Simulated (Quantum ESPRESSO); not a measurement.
**NdAl: parallel and opposed starts**

Aim: find out which collinear order of NdAl costs least.

Calculated with Quantum ESPRESSO 7.5; PBE with U = 6 eV on Nd f (atomic projectors); plane waves with SSSP 1.3 efficiency PBE potentials, no spin-orbit coupling.

Report form: the programs' logs are mostly left out.

### Step 1. The starting structure

It takes space group Pm-3m (No. 221, cubic). The conventional cell has a = 3.730 Å, b = 3.730 Å, c = 3.730 Å, α = 90.00°, β = 90.00°, γ = 90.00°. Nearest to Nd lie 8 Al at 3.23 Å. Al has 8 Nd at 3.23 Å nearest. Farther neighbours are not listed.

Coordinates:

```cif
data_structure
_symmetry_space_group_name_H-M 'Pm-3m'
_symmetry_Int_Tables_number 221
_cell_length_a 3.7300
_cell_length_b 3.7300
_cell_length_c 3.7300
_cell_angle_alpha 90.000
_cell_angle_beta 90.000
_cell_angle_gamma 90.000
_cell_volume 51.90
loop_
_atom_site_label
_atom_site_type_symbol
_atom_site_symmetry_multiplicity
_atom_site_Wyckoff_symbol
_atom_site_fract_x
_atom_site_fract_y
_atom_site_fract_z
_atom_site_occupancy
Nd1 Nd 1 b 0.50000 0.50000 0.50000 1
Al1 Al 1 a 0.00000 0.00000 0.00000 1
```

The cell comes from the Crystallography Open Database.

### Step 2. Start 1: ferro +

The signs are those of the starting moments on the seeded atoms, the atoms that are given a moment.

Contents of pw.in:

```
&CONTROL
  calculation = 'scf'
  prefix = 'pwscf'
  outdir = './tmp'
  pseudo_dir = './pseudo'
  disk_io = 'nowf'
/
&SYSTEM
  ibrav = 0
  celldm(1) = 8
  nat = 2
  ntyp = 2
  ecutwfc = 50
  ecutrho = 400
  nbnd = 16
  occupations = 'smearing'
  smearing = 'fd'
  degauss = 0.00734986
  nspin = 2
  starting_magnetization(1) = 0.2143
  starting_magnetization(2) = 0
/
&ELECTRONS
  conv_thr = 4d-09
  electron_maxstep = 150
  mixing_beta = 0.3
  diagonalization = 'paro'
/
ATOMIC_SPECIES
Nd    144.2420 Nd.paw.z_14.atompaw.wentzcovitch.v1.2.upf
Al     26.9815 Al.pbe-n-kjpaw_psl.1.0.0.UPF
CELL_PARAMETERS alat
   0.8810848056068    0.0000000000000    0.0000000000000
   0.0000000000000    0.8810848056068    0.0000000000000
   0.0000000000000    0.0000000000000    0.8810848056068
ATOMIC_POSITIONS crystal
Nd      0.5000000000    0.5000000000    0.5000000000
Al      0.0000000000    0.0000000000    0.0000000000
K_POINTS automatic
8 8 8 0 0 0
HUBBARD {atomic}
U Nd-4f 6.0000
```

Command:

```sh
OMP_NUM_THREADS=1 mpirun -n 2 pw.x -nk 2 -in pw.in > pw.out
```

Wall time 91 s (2 MPI ranks of Intel Xeon Platinum 8559C (Emerald Rapids), shared host); peak memory 0.64 GiB; 3 min of CPU time.

Spin moment in the atom's sphere by atom:

```
atom  spin moment in the atom's sphere (μB)
 Nd1                                   3.81
 Al2                                   0.12
```

This step gave:

```
smearing term TS       : 0.07682 eV
magnetization          : 4.298 μB
absolute magnetization : 4.298 μB
final state            : ferromagnetic
```

Spin density in the ac plane at fractional y = 0.000, with atoms of Al within 0.2 Å of it.

Ten even steps from '0' (0.25 × 1e-2 e/Å³) to '9' (2.76 × 1e-2 e/Å³), each cell a mean:
```
40012222222003
00122222222100
01233333333210
12334444443322
22334566554322
22235788754322
22235799864322
22235799864322
22335677754322
22334555544322
12233333333321
00123322233210
10022222222100
51012222221004
```
Columns run along a (3.7 Å), rows up along c (3.7 Å). Atoms in or near the plane, at fractional coordinates: Al at (0.00, 0.00).

Valence density in the ac plane at fractional y = 0.000, with atoms of Al within 0.2 Å of it. It is the smooth field of the valence electrons, not physical close to the nuclei.

Ten even steps from '0' (0.08 e/Å³) to '9' (0.39 e/Å³), each cell a mean:
```
71133211123205
00332111123310
23332100112332
33321000012233
22210000001122
11100000000111
11000000000011
11000000000011
21100000000112
32211000001223
33321000012333
12332100123331
20232111123301
92133211123207
```
Columns run along a (3.7 Å), rows up along c (3.7 Å). Atoms in or near the plane, at fractional coordinates: Al at (0.00, 0.00).

### Step 3. Run 2, typed as antiferro q=(0,1/2,1/2) +−

The cell is doubled to 4 atoms to hold this order. The wavevector q is in fractions of the reciprocal vectors of the crystal's primitive cell, as the cells of these inputs are built from it; moments change sign between cells as cos(2π q·R).

Contents of pw.in:

```
&CONTROL
  calculation = 'scf'
  prefix = 'pwscf'
  outdir = './tmp'
  pseudo_dir = './pseudo'
  disk_io = 'nowf'
/
&SYSTEM
  ibrav = 0
  celldm(1) = 8
  nat = 4
  ntyp = 3
  ecutwfc = 50
  ecutrho = 400
  nbnd = 25
  occupations = 'smearing'
  smearing = 'fd'
  degauss = 0.00734986
  nspin = 2
  starting_magnetization(1) = 0.2143
  starting_magnetization(2) = -0.2143
  starting_magnetization(3) = 0
/
&ELECTRONS
  conv_thr = 8d-09
  electron_maxstep = 150
  mixing_beta = 0.3
  diagonalization = 'paro'
/
ATOMIC_SPECIES
Nd1   144.2420 Nd.paw.z_14.atompaw.wentzcovitch.v1.2.upf
Nd2   144.2420 Nd.paw.z_14.atompaw.wentzcovitch.v1.2.upf
Al     26.9815 Al.pbe-n-kjpaw_psl.1.0.0.UPF
CELL_PARAMETERS alat
   0.8810848056068    0.0000000000000    0.0000000000000
   0.0000000000000    1.7621696112135    0.0000000000000
   0.0000000000000    0.8810848056068    0.8810848056068
ATOMIC_POSITIONS crystal
Nd1     0.5000000000    0.0000000000    0.5000000000
Nd2     0.5000000000    0.5000000000    0.5000000000
Al      0.0000000000    0.0000000000    0.0000000000
Al      0.0000000000    0.5000000000    0.0000000000
K_POINTS automatic
8 4 8 0 0 0
HUBBARD {atomic}
U Nd1-4f 6.0000
U Nd2-4f 6.0000
```

Run time: 20 min. Hardware: 2 MPI ranks; peak memory 1.3 GiB.

Spin moment in the atom's sphere by atom:

```
atom  spin moment in the atom's sphere (μB)
 Nd1                                   3.03
 Nd2                                  -3.76
 Al3                                  -0.05
 Al4                                  -0.05
```

This step gave:

| Quantity | Value |
| --- | --- |
| smearing term TS | 0.1192 eV |
| magnetization | -1.064 μB |
| absolute magnetization | 7.301 μB |
| final state | ferrimagnetic |

Spin density in the ac plane at fractional y = 0.000, with atoms of Nd and Al within 0.2 Å of it.

Ten even steps from '0' (0.0 e/Å³) to '9' (4.0 e/Å³), each cell a mean:
```
00000000000000
00000000000000
00000000000000
00000000000000
00000000000000
00000000000000
00000000000000
00000344310000
00000488510000
00000499610000
00001356410000
00000111100000
00000000000000
00000000000000
00000000000000
00000000000000
00000000000000
00000000000000
00000000000000
```
Columns run along a (3.7 Å), rows up along c (5.3 Å). Atoms in or near the plane, at fractional coordinates: Nd at (0.50, 0.50), Al at (0.00, 0.00).

Valence density in the ac plane at fractional y = 0.000, with atoms of Nd and Al within 0.2 Å of it. It is the smooth field of the valence electrons, not physical close to the nuclei.

Ten even steps from '0' (0.1 e/Å³) to '9' (5.2 e/Å³), each cell a mean:
```
00000000000000
00000000000000
00000000000000
00000000000000
00000000000000
00000011000000
00001233310000
00002567631000
00013799841000
00013799842000
00013688741000
00002444420000
00000111100000
00000000000000
00000000000000
00000000000000
00000000000000
00000000000000
00000000000000
```
Columns run along a (3.7 Å), rows up along c (5.3 Å). Atoms in or near the plane, at fractional coordinates: Nd at (0.50, 0.50), Al at (0.00, 0.00).

### Step 4. Run 3, typed as antiferro q=(1/2,1/2,1/2) +−

This order needs a doubled cell of 4 atoms.

Changes to pw.in since step 3:

```diff
@@ -34,12 +34,12 @@
 CELL_PARAMETERS alat
-   0.8810848056068    0.0000000000000    0.0000000000000
-   0.0000000000000    1.7621696112135    0.0000000000000
-   0.0000000000000    0.8810848056068    0.8810848056068
+   1.7621696112135    0.0000000000000    0.0000000000000
+   0.8810848056068    0.8810848056068    0.0000000000000
+   0.8810848056068    0.0000000000000    0.8810848056068
 ATOMIC_POSITIONS crystal
-Nd1     0.5000000000    0.0000000000    0.5000000000
-Nd2     0.5000000000    0.5000000000    0.5000000000
+Nd1     0.7500000000    0.5000000000    0.5000000000
+Nd2     0.2500000000    0.5000000000    0.5000000000
 Al      0.0000000000    0.0000000000    0.0000000000
-Al      0.0000000000    0.5000000000    0.0000000000
+Al      0.5000000000    0.0000000000    0.0000000000
 K_POINTS automatic
-8 4 8 0 0 0
+4 8 8 0 0 0
 HUBBARD {atomic}
```

Run time: 12 min. Hardware: 2 MPI ranks; peak memory 1.2 GiB; 24 min of CPU time.

Spin moment in the atom's sphere by atom:

```
atom  spin moment in the atom's sphere (μB)
 Nd1                                   3.65
 Nd2                                  -3.72
 Al3                                   0.00
 Al4                                   0.00
```

This step gave:

```yaml
smearing_term_ts: 0.1745 eV
magnetization: -0.07 μB
absolute_magnetization: 7.708 μB
final_state: antiferromagnetic
```

### Step 5. Run 4, typed as antiferro q=(0,0,1/2) +−

The cell is doubled to 4 atoms to hold this order.

Changes to pw.in since step 4:

```diff
@@ -34,12 +34,12 @@
 CELL_PARAMETERS alat
-   1.7621696112135    0.0000000000000    0.0000000000000
-   0.8810848056068    0.8810848056068    0.0000000000000
-   0.8810848056068    0.0000000000000    0.8810848056068
+   0.8810848056068    0.0000000000000    0.0000000000000
+   0.0000000000000    0.8810848056068    0.0000000000000
+   0.0000000000000    0.0000000000000    1.7621696112135
 ATOMIC_POSITIONS crystal
-Nd1     0.7500000000    0.5000000000    0.5000000000
-Nd2     0.2500000000    0.5000000000    0.5000000000
+Nd1     0.5000000000    0.5000000000    0.2500000000
+Nd2     0.5000000000    0.5000000000    0.7500000000
 Al      0.0000000000    0.0000000000    0.0000000000
-Al      0.5000000000    0.0000000000    0.0000000000
+Al      0.0000000000    0.0000000000    0.5000000000
 K_POINTS automatic
-4 8 8 0 0 0
+8 8 4 0 0 0
 HUBBARD {atomic}
```

Run time: 21 min. Hardware: 2 MPI ranks; peak memory 1.3 GiB.

Residual by cycle:

cycle, log10 residual and a bar from the least value:
```
        1        1.1 ##############################
        6        1.1 ##############################
       11        0.2 ###########################
       16       -1.2 #####################
       21       -1.8 ###################
       26       -4.3 ##########
       31       -5.6 #####
       36       -6.1 ###
       41       -6.6 #
       46       -6.9 
       51       -6.6 #
       56       -6.2 ###
```

The run was cut off at its time limit.

After 56 cycles the residual stands at 6.8e-7.

### Step 6. Energies of the orders

An order is kept where moments of 0.15 μB or more survive with the typed signs; meshes match where a doubled cell samples the same k points as the first cell.

Ferrimagnetic means that a moment over 0.15 μB on a transition or rare-earth metal, induced ones included, opposes the net moment. Orders:

```
                       start        final state  typed order kept  energy over the lowest (meV a seeded atom)  largest site moment (μB)  net moment (μB a cell of the first run)  mesh matched  CPU time (s)
                     ferro +      ferromagnetic               yes                                       339.8                     3.807                                    4.298           yes         181.2
  antiferro q=(0,1/2,1/2) +-      ferrimagnetic               yes                                           0                     3.762                                   0.5319           yes          2380
antiferro q=(1/2,1/2,1/2) +-  antiferromagnetic               yes                                       389.6                     3.715                                  0.03505           yes          1419
```

### Step 7. Fillings of the first corrected shells

```
                       start  type  spin                         occupation numbers
                     ferro +    Nd    up  0.004 0.004 0.004 0.943 0.943 0.943 0.943
                     ferro +    Nd  down  0.001 0.001 0.001 0.002 0.003 0.003 0.003
  antiferro q=(0,1/2,1/2) +-   Nd1    up  0.002 0.009 0.011 0.011 0.999 1.000 1.000
  antiferro q=(0,1/2,1/2) +-   Nd1  down  0.002 0.002 0.002 0.003 0.006 0.007 0.007
  antiferro q=(0,1/2,1/2) +-   Nd2    up  0.001 0.001 0.001 0.002 0.003 0.003 0.003
  antiferro q=(0,1/2,1/2) +-   Nd2  down  0.004 0.004 0.004 0.921 0.948 0.948 0.954
antiferro q=(1/2,1/2,1/2) +-   Nd1    up  0.004 0.004 0.004 0.754 0.981 0.981 0.981
antiferro q=(1/2,1/2,1/2) +-   Nd1  down  0.001 0.001 0.001 0.002 0.004 0.004 0.004
antiferro q=(1/2,1/2,1/2) +-   Nd2    up  0.001 0.001 0.001 0.002 0.003 0.003 0.003
antiferro q=(1/2,1/2,1/2) +-   Nd2  down  0.004 0.004 0.004 0.924 0.951 0.951 0.951
```

### Step 8. Results

| Property | Result |
| --- | --- |
| moments, largest by run | 3.81, 3.76, 3.72 μB |
| spread of the energies of the runs with moments | 390 meV a seeded atom |

Under a U these runs seem to end in unlike orbital states: the fillings of their corrected shells differ, or their energies lie too far apart for exchange alone. The differences are then no exchange energies, and the ranking says little of the magnetic order. Seeding all runs from one set of occupation matrices is the usual remedy. Open 4f shells have many stationary orbital fillings, so the state need not be the lowest, and spin-only moments miss the orbital part. Energies are free energies at an electronic temperature of 1160 K, which lowers moments and differences where the moments are itinerant.

[Logs and program files are shortened in this print: banners, set-up blocks, solver, clock and traceback lines can be left out without a mark of their own.]

[Logs are printed without paths, hosts, clocks, repeated set-up lines and the standing remarks that a program may print on its own settings, such as how far it seeks lower states.]

[Hosts, paths, dates, database ids (printed as entryN), source tags and the programs' standing remarks are cut or masked in the printed files.]

[Where a cell is said to come from a database of computed structures, the database is the Materials Project.]
